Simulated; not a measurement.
# MoSe2 (model structure): what the settings do to the optical spectrum

How far do the settings move the optical read-outs of MoSe2 (model structure)? The structure is a model built here, which may or may not match a known phase.

Program: an electronic-structure code. Level of theory: DFT, PBE, plane-wave PAW, default files, scalar-relativistic, independent-particle optical response without local fields. Results are calculated unless marked as measured.

## Step 1: Set-up

The cell holds 3 atoms: 1 Mo and 2 Se. Its edges and angles: a = 3.406 Å, b = 3.406 Å, c = 30.369 Å, α = 90.0°, β = 90.0°, γ = 60.0°. All S replaced by Se in a single layer of MoS2. Vacuum lies along c. The height across the vacuum is the one that the program set for its solve, not the one typed.

## Step 2: Relaxation

The structure was built or cut out here, so it is relaxed before any spectrum is computed.

This step: DFT, PBE, plane-wave PAW, default files, scalar-relativistic, relaxation.

File input.yaml:

```yaml
crystal:
  lattice:
    - [3.40621154, 0.0, 0.0]
    - [1.70310577, 2.94986573, 0.0]
    - [0.0, 0.0, 19.05749833]
  atoms:
    - { symbol: Mo, position: [0.33333333, 0.33333333, 0.5] }
    - { symbol: Se, position: [0.0, 0.0, 0.41383205] }
    - { symbol: Se, position: [0.66666667, 0.66666667, 0.58616795] }
  periodic: [true, true, false]
kpoints:
  mp_grid: { grid: [9, 9, 1] }
scf:
  occupations: { method: fermi_dirac, width: 0.05 }
hamiltonian:
  xc: pbe
  pseudopotentials: { kind: paw }
output:
  forces: true
  stress: true
relax:
  f_tol: 0.02
  max_steps: 50
  cell: {}
```

The run is started by

```bash
dft run input.yaml --threads 4 --pin off --max-ram 8192MiB --backend cpu --events-out ev --progress --plain --runs-dir out
```

Numbers of over 12 decimals in the logs are rounded to 6 here.

What it wrote:

```text
[...]
F+E_penalty+E_count = -15895.52718616 eV   max|allowed force component| = 2.479e-3 eV/Å   (the final SCF, on the basis selected at the relaxed cell)
  cell:  # Å, volume = 284.3911 Å³
    - [3.288368, 0, 0]
    - [1.644184, 2.847811, 0]
    - [0, 0, 30.368582]
  atoms:
    - { symbol: Mo, position: [0.333333, 0.333333, 0.313770] }
    - { symbol: Se, position: [0, 0, 0.257222] }
    - { symbol: Se, position: [0.666667, 0.666667, 0.370318] }
[key lines of the parts left out:]
SCF converged after 6 iterations
Free energy (F): -15895.527186 eV
Fermi energy:    -4.606860 eV
P = ½ c Tr σ = -0.0042 N/m
```

Wall time 13 s (4 threads of Intel Xeon Platinum 8488C (Sapphire Rapids), shared host); peak memory 0.78 GiB; 25 s of CPU time.

With the open boundary the program solves in a cell lengthened to 30.4 Å along the normal; volumes below are of that cell.

Relaxation path:

```
step  energy less that of the first step (eV)  largest force component (eV/Å)  volume (Å³)
   1                                   0.0000                          0.2218       305.14
   2                                  -0.0623                          0.2936       287.20
   3                                  -0.0703                          0.0247       284.35
   4                                  -0.0704                          0.0023       284.39
  5*                                  -0.0698                          0.0025       284.39
```

Relaxation steps marked * repeat the geometry before them on a plane-wave basis chosen anew for their cell, so energy and pressure can jump there.

The run keeps the 12 symmetry operations that it works with, so distortions that break them were not tested.

```
cell as run  before  after  change
      a (Å)   3.406  3.288  -3.5 %
      b (Å)   3.406  3.288  -3.5 %
```

The atoms that moved most (Å, along periodic axes as changes of fractional coordinates times the final cell, across vacuum about the mean position):

```
atom     dx     dy      dz  length
 Se2  0.000  0.000  -0.075   0.075
 Se3  0.000  0.000   0.075   0.075
```

Final coordinates:

```cif
data_structure
_symmetry_space_group_name_H-M 'P 1'
_symmetry_Int_Tables_number 1
_cell_length_a 3.2884
_cell_length_b 3.2884
_cell_length_c 30.3686
_cell_angle_alpha 90.000
_cell_angle_beta 90.000
_cell_angle_gamma 60.000
_cell_volume 284.39
loop_
_atom_site_label
_atom_site_type_symbol
_atom_site_fract_x
_atom_site_fract_y
_atom_site_fract_z
_atom_site_occupancy
Mo1 Mo 0.33333 0.33333 0.31377 1
Se2 Se 0.00000 0.00000 0.25722 1
Se3 Se 0.66667 0.66667 0.37032 1
```

The relaxation ends with a largest force component of 0.0025 eV/Å.

## Step 3: Spectrum

The spectrum is a sum over vertical transitions between filled and empty bands at the fixed density, so many empty bands are needed.

This step: DFT, PBE, plane-wave PAW, default files, scalar-relativistic, independent-particle optical response without local fields.

File input.yaml:

```yaml
crystal:
  lattice:
    - [3.28836834, 0.0, 0.0]
    - [1.64418417, 2.8478105194, 0.0]
    - [0.0, 0.0, 18.43]
  atoms:
    - { symbol: Mo, position: [0.3333333333, 0.3333333333, 0.5] }
    - { symbol: Se, position: [0.0, 0.0, 0.4068212833] }
    - { symbol: Se, position: [0.6666666667, 0.6666666667, 0.5931787167] }
kpoints:
  mp_grid: { grid: [12, 12, 1] }
scf:
  occupations: { method: fermi_dirac, width: 0.05 }
hamiltonian:
  xc: pbe
  pseudopotentials: { kind: paw }
output:
  optics:
    e_range: [0, 10]
    de: 0.05
    sigma: 0.1
    drude_damping: 0.03
    nscf_kmesh: { grid: [24, 24, 1] }
    bands: { spectra_wanted_up_to: 10 }
```

What it wrote:

```text
[...]
Crystal: 3 atoms, lattice volume = 172.590 Å³
Basis set: ecut = 420 eV, 3445 PW (Γ)
Bands: 28, of which v1, the nominal top of the filled ones, is band 23 counted from 1 (22 counted from 0)
[...]
k-points: 19 of 144
[...]
SCF 1 converged in 9 iterations: F = -15895.519934 eV  dr2 = 9.85e-13
[...]
SCF converged after 9 iterations
Free energy (F): -15895.519934 eV
[...]
Fermi energy:    1.547998 eV
[...]
(head of the table of spectra)
# intraband_term = drude
# n_periodic_directions = 2
# eps1_interband_at_0(xx yy zz xy xz yz) = 78.992958 78.992958 4.261137 -0.000000 0.000000 0.000000
# eps1_interband_at_0_completed(xx yy zz) = 79.032842 79.032842 4.299634
# k_sum = mesh_cells
# eps2_relative_error = 0.0009
# drude_weight_relative_error = 0.0063
# eps1_interband_at_0_relative_error = 0.0037
# f_sum_interband_n_eff(xx yy zz) = 20.589923 20.589923 21.230144
# f_sum_interband_n_eff_momentum_only(xx yy zz) = 18.809841 18.809841 19.277126
# fermi_ev = 1.566798
# fermi_mp_grid = 24 24 1
# fermi_mp_shift = 0 0 0
# occupation_method = fermi_dirac
# smearing_width_ev = 5e-2
# drude_damping_ev = 3e-2
# drude_plasma_energy_squared_ev2(xx yy zz xy xz yz) = 3.475130 3.475130 0.000000 0.000000 0.000000 0.000000
# drude_plasma_energy_ev(xx yy zz) = 1.864170 1.864170 0.000000
# f_sum_intraband_n_eff(xx yy zz) = 0.434984 0.434984 0.000000
# f_sum_n_eff(xx yy zz) = 21.024908 21.024908 21.230144 of n_electrons = 46.000000
```

Wall time 34 s (4 threads); peak memory 1.7 GiB; 2.2 min of CPU time.

Numbers from this step:

```
strongest absorbance peak                           : 5.092 eV
peak absorbance                                     : 18.89 %
bands summed                                        : 51
spectra valid up to                                 : 14.60 eV
program's estimate of the k-sum error in Im epsilon : 0.09 %
electrons in the f-sum                              : 21.02
```

The absorbance of the free sheet, E ∥ x or y has structure finer than the step of the table below, so its rows give means over 0.25 eV, whole bins alone (the curve runs from 0.3 to 10 eV). Peaks (eV: height): 1.400: 15.3, 1.750: 16.5, 3.650: 14.0, 4.150: 18.1, 5.100: 18.9, 6.700: 15.2, 8.750: 13.0.

Table of absorbance of the free sheet, E ∥ x or y by photon energy; means over each step:

```
photon energy (eV)  absorbance of the free sheet, E ∥ x or y (%)
              0.50                                          3.64
              0.75                                          3.75
              1.00                                          4.52
              1.25                                          10.3
              1.50                                          14.1
              1.75                                          15.4
              2.00                                          12.8
              2.25                                          8.80
              2.50                                          4.95
              2.75                                          6.47
              3.00                                          9.11
              3.25                                          10.1
              3.50                                          11.1
              3.75                                          12.4
              4.00                                          13.9
              4.25                                          17.1
              4.50                                          12.8
              4.75                                          12.9
              5.00                                          16.7
              5.25                                          15.3
              5.50                                          12.7
              5.75                                          10.6
              6.00                                          8.94
              6.25                                          8.85
              6.50                                          9.14
              6.75                                          12.8
              7.00                                          6.94
              7.25                                          6.55
              7.50                                          6.84
              7.75                                          4.72
              8.00                                          5.55
              8.25                                          10.2
              8.50                                          11.0
              8.75                                          12.6
              9.00                                          11.5
              9.25                                          11.8
              9.50                                          10.4
              9.75                                          13.0
```

## Step 4: Uniaxial strain, x +2.0 %

Deforming the cell changes overlaps and with them gaps and oscillator strengths.

input.yaml, the sections that differ from step 3:

```yaml
crystal:
  lattice:
    - [3.3541357068, 0.0, 0.0]
    - [1.6770678534, 2.8478105194, 0.0]
    - [0.0, 0.0, 18.43]
  atoms:
    - { symbol: Mo, position: [0.3333333333, 0.3333333333, 0.5] }
    - { symbol: Se, position: [0.0, 0.0, 0.4068212833] }
    - { symbol: Se, position: [0.6666666667, 0.6666666667, 0.5931787167] }
output:
  optics:
    e_range: [0, 10]
    de: 0.05
    sigma: 0.1
    drude_damping: 0.03
    nscf_kmesh: { grid: [22, 22, 1] }
    bands: { spectra_wanted_up_to: 10 }
# kpoints, scf, hamiltonian: as in step 3
```

What it wrote:

```text
[...]
Crystal: 3 atoms, lattice volume = 176.042 Å³
Basis set: ecut = 420 eV, 3493 PW (Γ)
Bands: 28, of which v1, the nominal top of the filled ones, is band 23 counted from 1 (22 counted from 0)
[...]
k-points: 43 of 144
[...]
SCF 1 converged in 9 iterations: F = -15895.504886 eV  dr2 = 1.17e-12
[...]
SCF converged after 9 iterations
Free energy (F): -15895.504886 eV
[...]
Fermi energy:    1.417476 eV
[...]
(head of the table of spectra)
# intraband_term = drude
# n_periodic_directions = 2
[...]
# eps1_interband_at_0_completed(xx yy zz) = 76.276141 75.523186 4.270707
# k_sum = mesh_cells
# eps2_relative_error = 0.0009
# drude_weight_relative_error = 0.0106
# eps1_interband_at_0_relative_error = 0.0043
# f_sum_interband_n_eff(xx yy zz) = 20.483027 20.519340 21.143545
# f_sum_interband_n_eff_momentum_only(xx yy zz) = 18.718048 18.744769 19.216449
# fermi_ev = 1.438188
# fermi_mp_grid = 22 22 1
# fermi_mp_shift = 0 0 0
# occupation_method = fermi_dirac
# smearing_width_ev = 5e-2
# drude_damping_ev = 3e-2
[...]
# drude_plasma_energy_ev(xx yy zz) = 1.850797 1.860558 0.000000
# f_sum_intraband_n_eff(xx yy zz) = 0.437341 0.441966 0.000000
# f_sum_n_eff(xx yy zz) = 20.920368 20.961306 21.143545 of n_electrons = 46.000000
```

The job ended after 62 s (4 threads; peak memory 2.6 GiB; 4 min of CPU time).

This step gave:

```
strongest absorbance peak : 4.997 eV
peak absorbance           : 19.12 %
spectra valid up to       : 14.49 eV
electrons in the f-sum    : 20.92
```

The atoms keep their fractional positions in the strained cell; they aren't relaxed.

The strongest peak goes from 5.09 to 5.00 eV, at 1.8 times the base run's time.

## Step 5: Open boundary along the normal

Images of the sheet along the normal can still act on each other, so their distance or their coupling is changed.

input.yaml, the sections that differ from step 4:

```yaml
crystal:
  lattice:
    - [3.28836834, 0.0, 0.0]
    - [1.64418417, 2.8478105194, 0.0]
    - [0.0, 0.0, 18.43]
  atoms:
    - { symbol: Mo, position: [0.3333333333, 0.3333333333, 0.5] }
    - { symbol: Se, position: [0.0, 0.0, 0.4068212833] }
    - { symbol: Se, position: [0.6666666667, 0.6666666667, 0.5931787167] }
  periodic: [true, true, false]
output:
  optics:
    e_range: [0, 10]
    de: 0.05
    sigma: 0.1
    drude_damping: 0.03
    nscf_kmesh: { grid: [24, 24, 1] }
    bands: { spectra_wanted_up_to: 10 }
# kpoints, scf, hamiltonian: as in step 4
```

What it wrote:

```text
[...]
Crystal: 3 atoms, lattice volume = 287.206 Å³
Basis set: ecut = 420 eV, 5707 PW (Γ)
Bands: 28, of which v1, the nominal top of the filled ones, is band 23 counted from 1 (22 counted from 0)
[...]
k-points: 19 of 144
[...]
SCF 1 converged in 10 iterations: F = -15895.519919 eV  dr2 = 2.39e-13
[...]
SCF converged after 10 iterations
Free energy (F): -15895.519919 eV
[...]
Fermi energy:    -4.563061 eV
[...]
(head of the table of spectra)
# intraband_term = drude
# n_periodic_directions = 2
[...]
# eps1_interband_at_0_completed(xx yy zz) = 47.910858 47.910858 2.982851
# k_sum = mesh_cells
# eps2_relative_error = 0.0009
# drude_weight_relative_error = 0.0062
# eps1_interband_at_0_relative_error = 0.0037
# f_sum_interband_n_eff(xx yy zz) = 20.641322 20.641322 21.290853
# f_sum_interband_n_eff_momentum_only(xx yy zz) = 18.847636 18.847636 19.326772
# fermi_ev = -4.544267
# fermi_mp_grid = 24 24 1
# fermi_mp_shift = 0 0 0
# occupation_method = fermi_dirac
# smearing_width_ev = 5e-2
# drude_damping_ev = 3e-2
[...]
# drude_plasma_energy_ev(xx yy zz) = 1.445173 1.445173 0.000000
# f_sum_intraband_n_eff(xx yy zz) = 0.435029 0.435029 0.000000
# f_sum_n_eff(xx yy zz) = 21.076352 21.076352 21.290853 of n_electrons = 46.000000
```

The job ended after 49 s (4 threads; peak memory 2.4 GiB).

Read-outs, printed or worked out from the files:

```
strongest absorbance peak : 5.092 eV
peak absorbance           : 18.89 %
bands summed              : 58
spectra valid up to       : 14.61 eV
electrons in the f-sum    : 21.08
```

The absorbance of the free sheet has structure finer than the step of the table below, so its rows give means over 0.25 eV, whole bins alone (the curve runs from 0.3 to 10 eV). Peaks (eV: height): base run 1.400: 15.3, 1.750: 16.5, 3.650: 14.0, 4.150: 18.1, 5.100: 18.9, 6.700: 15.2, 8.750: 13.0; open boundary along the normal 1.400: 15.3, 1.750: 16.5, 3.650: 14.0, 4.150: 18.1, 5.100: 18.9, 6.700: 15.2, 8.750: 12.7.

The runs together. Table of absorbance of the free sheet by photon energy; means over each step:

```
photon energy (eV)  base run (%)  open boundary along the normal (%)
              0.50          3.64                                3.64
              0.75          3.75                                3.75
              1.00          4.52                                4.52
              1.25          10.3                                10.3
              1.50          14.1                                14.1
              1.75          15.4                                15.4
              2.00          12.8                                12.8
              2.25          8.80                                8.80
              2.50          4.95                                4.95
              2.75          6.47                                6.47
              3.00          9.11                                9.11
              3.25          10.1                                10.1
              3.50          11.1                                11.1
              3.75          12.4                                12.4
              4.00          13.9                                13.9
              4.25          17.1                                17.1
              4.50          12.8                                12.8
              4.75          12.9                                12.9
              5.00          16.7                                16.7
              5.25          15.3                                15.3
              5.50          12.7                                12.7
              5.75          10.6                                10.6
              6.00          8.94                                8.94
              6.25          8.85                                8.85
              6.50          9.14                                9.13
              6.75          12.8                                12.8
              7.00          6.94                                6.93
              7.25          6.55                                6.46
              7.50          6.84                                6.79
              7.75          4.72                                4.90
              8.00          5.55                                6.06
              8.25          10.2                                9.64
              8.50          11.0                                11.1
              8.75          12.6                                12.4
              9.00          11.5                                10.9
              9.25          11.8                                12.1
              9.50          10.4                                11.8
              9.75          13.0                                12.9
```

The strongest peak stays at 5.09 eV, at 1.4 times the base run's time.

## Step 6: One more variant

In this try the input is made faulty on purpose, to show what that does.

input.yaml: that of step 5 with these lines changed.

```diff
@@ -9,3 +9,2 @@
     - { symbol: Se, position: [0.6666666667, 0.6666666667, 0.5931787167] }
-  periodic: [true, true, false]
 kpoints:
@@ -14,2 +13,3 @@
   occupations: { method: fermi_dirac, width: 0.05 }
+  max_iter: 60
 hamiltonian:
@@ -25 +25,2 @@
     bands: { spectra_wanted_up_to: 10 }
+    scheme: cold
```

What it wrote:

```text
Error: YAML parse error: error: line 26 column 13: output.optics.scheme: cold is refused: its kernel is skewed, so a line and its antiresonant partner do not cancel as a pair of levels closes, which can overweight such pairs tenfold and more. Type one of fermi_dirac, gaussian, methfessel_paxton (the default is gaussian). cold is still served as scf.occupations.method
  --> <input>:26:13
   |
24 |     nscf_kmesh: { grid: [24, 24, 1] }
25 |     bands: { spectra_wanted_up_to: 10 }
26 |     scheme: cold
```

Run time: 0.02 s. Hardware: 4 threads; peak memory 0.038 GiB.

The run ended with an error.

The fault put into the input: cold smearing asked as the line shape (output.optics.scheme = "cold").

The cure is to go back to the base run's input.

(Continued in part 2 of 2.)

[Logs are printed without paths, hosts, clocks, repeated set-up lines and the standing remarks that a program may print on its own settings, such as how far it seeks lower states.]

[Hosts, paths, dates, database ids (printed as entryN), source tags and the programs' standing remarks are cut or masked in the printed files.]
